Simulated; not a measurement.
## CuCl (Nantokite, F-43m): heat capacity C_V against temperature, fitted and tested on a withheld row

The database entry behind the starting cell differs from later determinations by our own check (0.1 to 0.3 % short, probably kX units), so it need not match the best structure at ambient conditions.

System: CuCl (Nantokite, F-43m), 1 Cu and 1 Cl in the cell. Cell as run: a = 3.835, b = 3.835, c = 3.835 Å, angles 60.0, 60.0, 60.0°, 2 atoms. From the study “Lattice dynamics of CuCl (Nantokite, F-43m)”.

Method: DFT PBE, scalar-relativistic, plane waves, PAW. Settings shared by all rows: cutoff 420 eV, 12×12×12 k-mesh, 4×4×4 q-mesh, fixed occupations. The program's warnings: phonon interpolation lacks quadrupole term. Without the field, the optical modes at Γ form one degenerate level at 131 cm⁻¹. With the macroscopic field of the longitudinal modes the top of the zone-centre spectrum lies at 175 cm⁻¹, against 131 cm⁻¹ without it. These are harmonic frequencies at zero temperature: anharmonic shifts, linewidths and thermal expansion are left out.

Harmonic thermodynamic functions per atom, from the density of states. Interpolated from a 4×4×4 q mesh.

Computed values, one withheld:

```tsv
temperature (K)	heat capacity C_V (J/mol-atom/K)
0	0.00
50	11.28
100	18.28
200	22.80
300	?
400	24.37
500	24.57
600	24.68
700	24.75
800	24.80
900	24.83
1000	24.85
```

Q: What heat capacity C_V should the row at temperature = 300 K hold? Fit a suitable law to the other rows.

**Law.** At high temperature the harmonic heat capacity approaches 3R as C_V = 3R (1 − Θ²/20T² + b/T⁴), a parabola in 1/T², with Θ the second-moment Debye temperature. Only rows above 0.85 × 3R are used. In symbols, C_V = c0 + c1 w + c2 w², w = 10⁴/T², with heat capacity C_V in J/mol-atom/K.

**Fit.** Least squares on 8 rows gives c0 = 24.9437, c1 = -9.441 and c2 = 3.4656.

```tsv
temperature (K)	w	computed	fit	computed − fit
200	0.25	22.80	22.800	0.000
400	0.0625	24.37	24.367	0.003
500	0.04	24.57	24.572	-0.002
600	0.027778	24.68	24.684	-0.004
700	0.020408	24.75	24.752	-0.002
800	0.015625	24.80	24.797	0.003
900	0.012346	24.83	24.828	0.002
1000	0.01	24.85	24.850	0.000
```

The intercept, 24.94, stands against 3R = 24.94 J/(mol K). From the linear term, Θ = √(−20 × 10⁴ c1 / c0) = 275 K.

**Prediction.** At temperature = 300 K, w = 0.11111, so the law predicts 23.937 J/mol-atom/K. The computed value is 23.94 J/mol-atom/K, within one unit of its last digit of the prediction. The row lies between fitted rows, so this is an interpolation. The miss is of the size of the rounding of the printed values.

Run time: 4.3 min on 4 threads of Arm Neoverse V1, shared host (DFPT phonons, PBE, CuCl, 2 atoms, k-mesh 12×12×12, cutoff 420 eV, q-mesh 4×4×4).

[Logs are printed without paths, hosts, clocks, repeated set-up lines and the standing remarks that a program may print on its own settings, such as how far it seeks lower states.]

[Hosts, paths, dates, database ids (printed as entryN), source tags and the programs' standing remarks are cut or masked in the printed files.]
